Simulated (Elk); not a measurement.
# NbAgO3 (Pm-3m): optical spectra by all-electron TDDFT kernels and BSE, part 2 of 2

Aim: the absorption spectrum of NbAgO3 (Pm-3m) from independent particles, RPA, two TDDFT kernels and the Bethe-Salpeter equation.

Elk 11.2.3 (patched build); PBEsol with a scissors shift, linear response and BSE, all-electron APW+lo. Known limits of the many-body steps: not at the basis limit; coarse k mesh; bindings not settled in the k mesh.

So far. Step 7 (Bootstrap kernel): ε(0) = 8.94, tallest peak 9.85 at 3.11 eV. Step 8 (Adiabatic LDA kernel): ε(0) = 8.13, tallest peak 8.67 at 4.66 eV.

## (10) BSE

Level of this step: Bethe-Salpeter equation on PBEsol with a scissors shift, all-electron APW+lo (Elk).

Light makes an electron and a hole together. The Bethe-Salpeter equation adds their screened attraction and their exchange, in a window of bands around the gap.

File elk.in:

```
tasks
  185
  186
  187

xctype
  22

rgkmax
  8.5

gmaxvr
  18.0

lmaxapw
  10

lmaxo
  8

nxlo
  2

lorbcnd
  .true.

autolinengy
  .true.

tshift
  .false.

ngridk
  4 4 4

vkloff
  0.05 0.15 0.25

nempty
  10

swidth
  0.00551

scissor
  0.00708

gmaxrf
  2.5

wplot
  214 100 0
  0.0 0.3942

optcomp
  1 1
  2 2
  3 3

nvbse
  4

ncbse
  4

sppath
  './'

avec
  7.6042314693 0.0000000000 0.0000000000
  0.0000000000 7.6042314693 0.0000000000
  0.0000000000 0.0000000000 7.6042314693

atoms
  3
  'Nb.in'
  1
  0.0000000000 0.0000000000 0.0000000000
  'Ag.in'
  1
  0.5000000000 0.5000000000 0.5000000000
  'O.in'
  3
  0.5000000000 0.0000000000 0.0000000000
  0.0000000000 0.5000000000 0.0000000000
  0.0000000000 0.0000000000 0.5000000000
```

Launch:

```
> OMP_NUM_THREADS=4 elk > log
```

Numbers of over 12 decimals in the logs are rounded to 6 here.

Log:

```text
┌─────────────────────────────────┐
│ Elk code version 11.2.3 started │
└─────────────────────────────────┘

Info(readinput): the functional depends on the density's gradient
 muffin-tin radial points multiplied by    2.00000
 (not where nrmtscf is given)

┌────────────────────┐
│ Current task : 185 │
└────────────────────┘
Info(checkmt): changed muffin-tin radius of species 1 (Nb) from   2.6000 to   2.2172
Info(checkmt): changed muffin-tin radius of species 3 (O) from   1.8000 to   1.5350

Info(writehmlbse): setting up BSE Hamiltonian matrix
Info(hmlxbse): 1 of 64 k-points
Info(hmlxbse): 2 of 64 k-points
[... further progress lines ...]

Info(writehmlbse): BSE Hamiltonian matrix written to HMLBSE.OUT

┌────────────────────┐
│ Current task : 186 │
└────────────────────┘
Info(writeevbse): diagonalising the BSE Hamiltonian matrix

Info(writeevbse):
 BSE eigenvectors and eigenvalues written to EVBSE.OUT
 BSE eigenvalues written to EIGVAL_BSE.OUT

┌────────────────────┐
│ Current task : 187 │
└────────────────────┘

Info(dielectric_bse):
 dielectric tensor written to EPSILON_BSE_ij.OUT
 for components
  i = 1, j = 1
  i = 2, j = 2
  i = 3, j = 3

┌──────────────────┐
│ Elk code stopped │
└──────────────────┘
```

Wall time 3.1 min (4 threads of Arm Neoverse V2, shared host); peak memory 0.36 GiB; 14 min of CPU time.

ε(0) = 4.86, tallest peak 6.71 at 2.81 eV; lowest state 1.527 eV.

The ε₂, BSE has structure finer than the step of the table below, so its rows give means over 0.25 eV, whole bins alone (the curve runs from 0 to 10.7 eV). Peaks (eV: height): 1.604: 5.30, 2.807: 6.71.

Broadening 0.15 eV; scissors 0.19 eV from TB09; shifted mesh; transition window only; mean of xx, yy and zz. Limits: finite bands, cutoff and mesh; coarse k mesh; exciton not shown settled in the k mesh. Table of ε₂, BSE by photon energy; means over each step:

```
photon energy (eV)  ε₂, BSE
              0.25   0.0593
              0.50    0.133
              0.75    0.246
              1.00    0.476
              1.25     1.19
              1.50     3.90
              1.75     4.49
              2.00     3.82
              2.25     3.80
              2.50     4.45
              2.75     6.56
              3.00     6.22
              3.25     5.36
              3.50     4.66
              3.75     4.35
              4.00     3.51
              4.25     2.61
              4.50     1.75
              4.75     1.13
              5.00    0.827
              5.25    0.618
              5.50    0.549
              5.75    0.554
              6.00    0.360
              6.25    0.169
              6.50    0.104
              6.75   0.0740
              7.00   0.0576
              7.25   0.0470
              7.50   0.0395
              7.75   0.0338
              8.00   0.0293
              8.25   0.0257
              8.50   0.0227
              8.75   0.0202
              9.00   0.0180
              9.25   0.0162
              9.50   0.0147
              9.75   0.0133
             10.00   0.0121
             10.25   0.0111
             10.50   0.0102
```

## (11) BSE, triplet (no exchange term)

elk.in, as its differences from that of step 10:

```diff
@@ -65,2 +65,5 @@
 
+hxbse
+  .false.
+
 sppath
```

Launch:

```
> OMP_NUM_THREADS=4 elk > log
```

Log:

```text
┌─────────────────────────────────┐
│ Elk code version 11.2.3 started │
└─────────────────────────────────┘

Info(readinput): the functional depends on the density's gradient
 muffin-tin radial points multiplied by    2.00000
 (not where nrmtscf is given)

┌────────────────────┐
│ Current task : 185 │
└────────────────────┘
Info(checkmt): changed muffin-tin radius of species 1 (Nb) from   2.6000 to   2.2172
Info(checkmt): changed muffin-tin radius of species 3 (O) from   1.8000 to   1.5350

Info(writehmlbse): setting up BSE Hamiltonian matrix
Info(hmldbse): 1 of 64 k-points
Info(hmldbse): 2 of 64 k-points
[... further progress lines ...]

Info(writehmlbse): BSE Hamiltonian matrix written to HMLBSE.OUT

┌────────────────────┐
│ Current task : 186 │
└────────────────────┘
Info(writeevbse): diagonalising the BSE Hamiltonian matrix

Info(writeevbse):
 BSE eigenvectors and eigenvalues written to EVBSE.OUT
 BSE eigenvalues written to EIGVAL_BSE.OUT

┌────────────────────┐
│ Current task : 187 │
└────────────────────┘

Info(dielectric_bse):
 dielectric tensor written to EPSILON_BSE_ij.OUT
 for components
  i = 1, j = 1
  i = 2, j = 2
  i = 3, j = 3

┌──────────────────┐
│ Elk code stopped │
└──────────────────┘
```

Wall time 2.2 min (4 threads); peak memory 0.34 GiB; 9.4 min of CPU time.

The lowest triplet lies at 1.521 eV; without spin-orbit coupling triplets are dark, so no spectrum is read.

## (12) BSE, no direct term

elk.in, as its differences from that of step 11:

```diff
@@ -65,3 +65,3 @@
 
-hxbse
+hdbse
   .false.
```

Launch:

```
> OMP_NUM_THREADS=4 elk > log
```

Log:

```text
┌─────────────────────────────────┐
│ Elk code version 11.2.3 started │
└─────────────────────────────────┘

Info(readinput): the functional depends on the density's gradient
 muffin-tin radial points multiplied by    2.00000
 (not where nrmtscf is given)

┌────────────────────┐
│ Current task : 185 │
└────────────────────┘
Info(checkmt): changed muffin-tin radius of species 1 (Nb) from   2.6000 to   2.2172
Info(checkmt): changed muffin-tin radius of species 3 (O) from   1.8000 to   1.5350

Info(writehmlbse): setting up BSE Hamiltonian matrix
Info(hmlxbse): 1 of 64 k-points
Info(hmlxbse): 2 of 64 k-points
[... further progress lines ...]

Info(writehmlbse): BSE Hamiltonian matrix written to HMLBSE.OUT

┌────────────────────┐
│ Current task : 186 │
└────────────────────┘
Info(writeevbse): diagonalising the BSE Hamiltonian matrix

Info(writeevbse):
 BSE eigenvectors and eigenvalues written to EVBSE.OUT
 BSE eigenvalues written to EIGVAL_BSE.OUT

┌────────────────────┐
│ Current task : 187 │
└────────────────────┘

Info(dielectric_bse):
 dielectric tensor written to EPSILON_BSE_ij.OUT
 for components
  i = 1, j = 1
  i = 2, j = 2
  i = 3, j = 3

┌──────────────────┐
│ Elk code stopped │
└──────────────────┘
```

Run time: 52 s. Hardware: 4 threads; peak memory 0.36 GiB.

ε(0) = 4.18, tallest peak 5.79 at 3.26 eV; lowest state 1.815 eV.

## (13) BSE, fewer transitions

elk.in, as its differences from that of step 12:

```diff
@@ -60,9 +60,6 @@
 nvbse
-  4
+  3
 
 ncbse
-  4
-
-hdbse
-  .false.
+  3
```

Launch:

```
> OMP_NUM_THREADS=4 elk > log
```

Log:

```text
┌─────────────────────────────────┐
│ Elk code version 11.2.3 started │
└─────────────────────────────────┘

Info(readinput): the functional depends on the density's gradient
 muffin-tin radial points multiplied by    2.00000
 (not where nrmtscf is given)

┌────────────────────┐
│ Current task : 185 │
└────────────────────┘
Info(checkmt): changed muffin-tin radius of species 1 (Nb) from   2.6000 to   2.2172
Info(checkmt): changed muffin-tin radius of species 3 (O) from   1.8000 to   1.5350

Info(writehmlbse): setting up BSE Hamiltonian matrix
Info(hmlxbse): 1 of 64 k-points
Info(hmlxbse): 2 of 64 k-points
[... further progress lines ...]

Info(writehmlbse): BSE Hamiltonian matrix written to HMLBSE.OUT

┌────────────────────┐
│ Current task : 186 │
└────────────────────┘
Info(writeevbse): diagonalising the BSE Hamiltonian matrix

Info(writeevbse):
 BSE eigenvectors and eigenvalues written to EVBSE.OUT
 BSE eigenvalues written to EIGVAL_BSE.OUT

┌────────────────────┐
│ Current task : 187 │
└────────────────────┘

Info(dielectric_bse):
 dielectric tensor written to EPSILON_BSE_ij.OUT
 for components
  i = 1, j = 1
  i = 2, j = 2
  i = 3, j = 3

┌──────────────────┐
│ Elk code stopped │
└──────────────────┘
```

The job ended after 2.4 min (4 threads; peak memory 0.35 GiB).

ε(0) = 4.40, tallest peak 5.70 at 2.96 eV; lowest state 1.527 eV.

## (14) BSE, beyond Tamm-Dancoff

elk.in, as its differences from that of step 13:

```diff
@@ -60,6 +60,9 @@
 nvbse
-  3
+  4
 
 ncbse
-  3
+  4
+
+bsefull
+  .true.
```

Launch:

```
> OMP_NUM_THREADS=4 elk > log
```

Log:

```text
┌─────────────────────────────────┐
│ Elk code version 11.2.3 started │
└─────────────────────────────────┘

Info(readinput): the functional depends on the density's gradient
 muffin-tin radial points multiplied by    2.00000
 (not where nrmtscf is given)

┌────────────────────┐
│ Current task : 185 │
└────────────────────┘
Info(checkmt): changed muffin-tin radius of species 1 (Nb) from   2.6000 to   2.2172
Info(checkmt): changed muffin-tin radius of species 3 (O) from   1.8000 to   1.5350

Info(writehmlbse): setting up BSE Hamiltonian matrix
Info(hmlxbse): 1 of 64 k-points
Info(hmlxbse): 2 of 64 k-points
[... further progress lines ...]

Info(writehmlbse): BSE Hamiltonian matrix written to HMLBSE.OUT

┌────────────────────┐
│ Current task : 186 │
└────────────────────┘
Info(writeevbse): diagonalising the BSE Hamiltonian matrix

Info(writeevbse):
 BSE eigenvectors and eigenvalues written to EVBSE.OUT
 BSE eigenvalues written to EIGVAL_BSE.OUT

┌────────────────────┐
│ Current task : 187 │
└────────────────────┘

Info(dielectric_bse):
 dielectric tensor written to EPSILON_BSE_ij.OUT
 for components
  i = 1, j = 1
  i = 2, j = 2
  i = 3, j = 3

┌──────────────────┐
│ Elk code stopped │
└──────────────────┘
```

The job ended after 5.3 min (4 threads; peak memory 0.41 GiB).

ε(0) = 4.86, tallest peak 6.72 at 2.81 eV; lowest state 1.526 eV.

## (15) BSE, more valence bands than there are

elk.in, as its differences from that of step 14:

```diff
@@ -60,3 +60,3 @@
 nvbse
-  4
+  200
 
@@ -64,5 +64,2 @@
   4
-
-bsefull
-  .true.
```

Launch:

```
> OMP_NUM_THREADS=4 elk > log
```

Log:

```text
┌─────────────────────────────────┐
│ Elk code version 11.2.3 started │
└─────────────────────────────────┘

Info(readinput): the functional depends on the density's gradient
 muffin-tin radial points multiplied by    2.00000
 (not where nrmtscf is given)

┌────────────────────┐
│ Current task : 185 │
└────────────────────┘
Info(checkmt): changed muffin-tin radius of species 1 (Nb) from   2.6000 to   2.2172
Info(checkmt): changed muffin-tin radius of species 3 (O) from   1.8000 to   1.5350

Error(genidxbse): not enough valence states, reduce nvbse
```

Run time: 0.74 s. Hardware: 4 threads; peak memory 0.15 GiB.

The run stopped with an error after 0.74 s.

The program's words: Error(genidxbse): not enough valence states, reduce nvbse

The fault put into this input: more valence bands than there are.

## (16) The spectra together

All on the shifted 4×4×4 mesh, broadened by 0.15 eV. Times are wall times on 4 threads of Arm Neoverse V2, shared host, good to a factor of about two. BSE times leave out the screening step.

```
                          level  ε(0)  tallest peak (eV)  height  lowest state (eV)  binding (eV)     time
          independent particles  8.21               4.66    8.59                  -             -    6.1 s
          RPA with local fields  8.08               4.66    8.69                  -             -     45 s
               bootstrap kernel  8.94               3.11    9.85                  -             -     46 s
           adiabatic LDA kernel  8.13               4.66    8.67                  -             -     49 s
                            BSE  4.86               2.81    6.71              1.527         0.285  3.1 min
BSE, triplet (no exchange term)     -                  -       -              1.521         0.291  2.2 min
            BSE, no direct term  4.18               3.26    5.79              1.815        -0.003     52 s
         BSE, fewer transitions  4.40               2.96    5.70              1.527         0.285  2.4 min
       BSE, beyond Tamm-Dancoff  4.86               2.81    6.72              1.526         0.286  5.3 min
```

## (17) Summary of results

| Property | Result |
| --- | --- |
| PBEsol gap | 1.32 eV |
| TB09 gap | 1.73 eV (loop not fully converged; the shift rests on it) |
| lowest exciton, BSE | 1.53 eV (not settled in the k mesh) |
| kernel nearest to BSE | bootstrap kernel |

Judged by the weight under ε₂ up to 1 eV above the direct gap, bootstrap kernel comes nearest to BSE (81 % of it); the others hold 64 % (independent particles), 62 % (adiabatic LDA kernel) and 62 % (RPA with local fields). BSE puts the lowest exciton at 1.53 eV, 0.29 eV under the least direct gap on this mesh; one mesh cell's Coulomb term is 0.31 eV, so the binding is not shown settled. Local fields lower ε(0) from 8.21 to 8.08. BSE gives 4.86 from its narrow window of bands, against 4.18 without the direct term. No kernel puts its tallest peak under the direct gap; smaller peaks under it are not judged by this test. The variant «triplet (no exchange term)» moves the lowest state by −0.006 eV. The variant «no direct term» moves the lowest state by +0.288 eV. The variant «fewer transitions» moves the lowest state by under 1 meV. The variant «beyond Tamm-Dancoff» moves the lowest state by under 1 meV. The mesh is coarse, so peak shapes are jagged and only trends between levels carry over. The shifted mesh breaks the symmetry, so axes that should agree can differ.

[Paths, hosts, dates, memory and timing lines, banners, echoed tables and standing remarks are left out of the program output.]

[Logs are printed without paths, hosts, clocks, repeated set-up lines and the standing remarks that a program may print on its own settings, such as how far it seeks lower states.]

[Runs of the session that timed out or met a known fault of the program may be left out.]

[Hosts, paths, dates, database ids (printed as entryN), source tags and the programs' standing remarks are cut or masked in the printed files.]
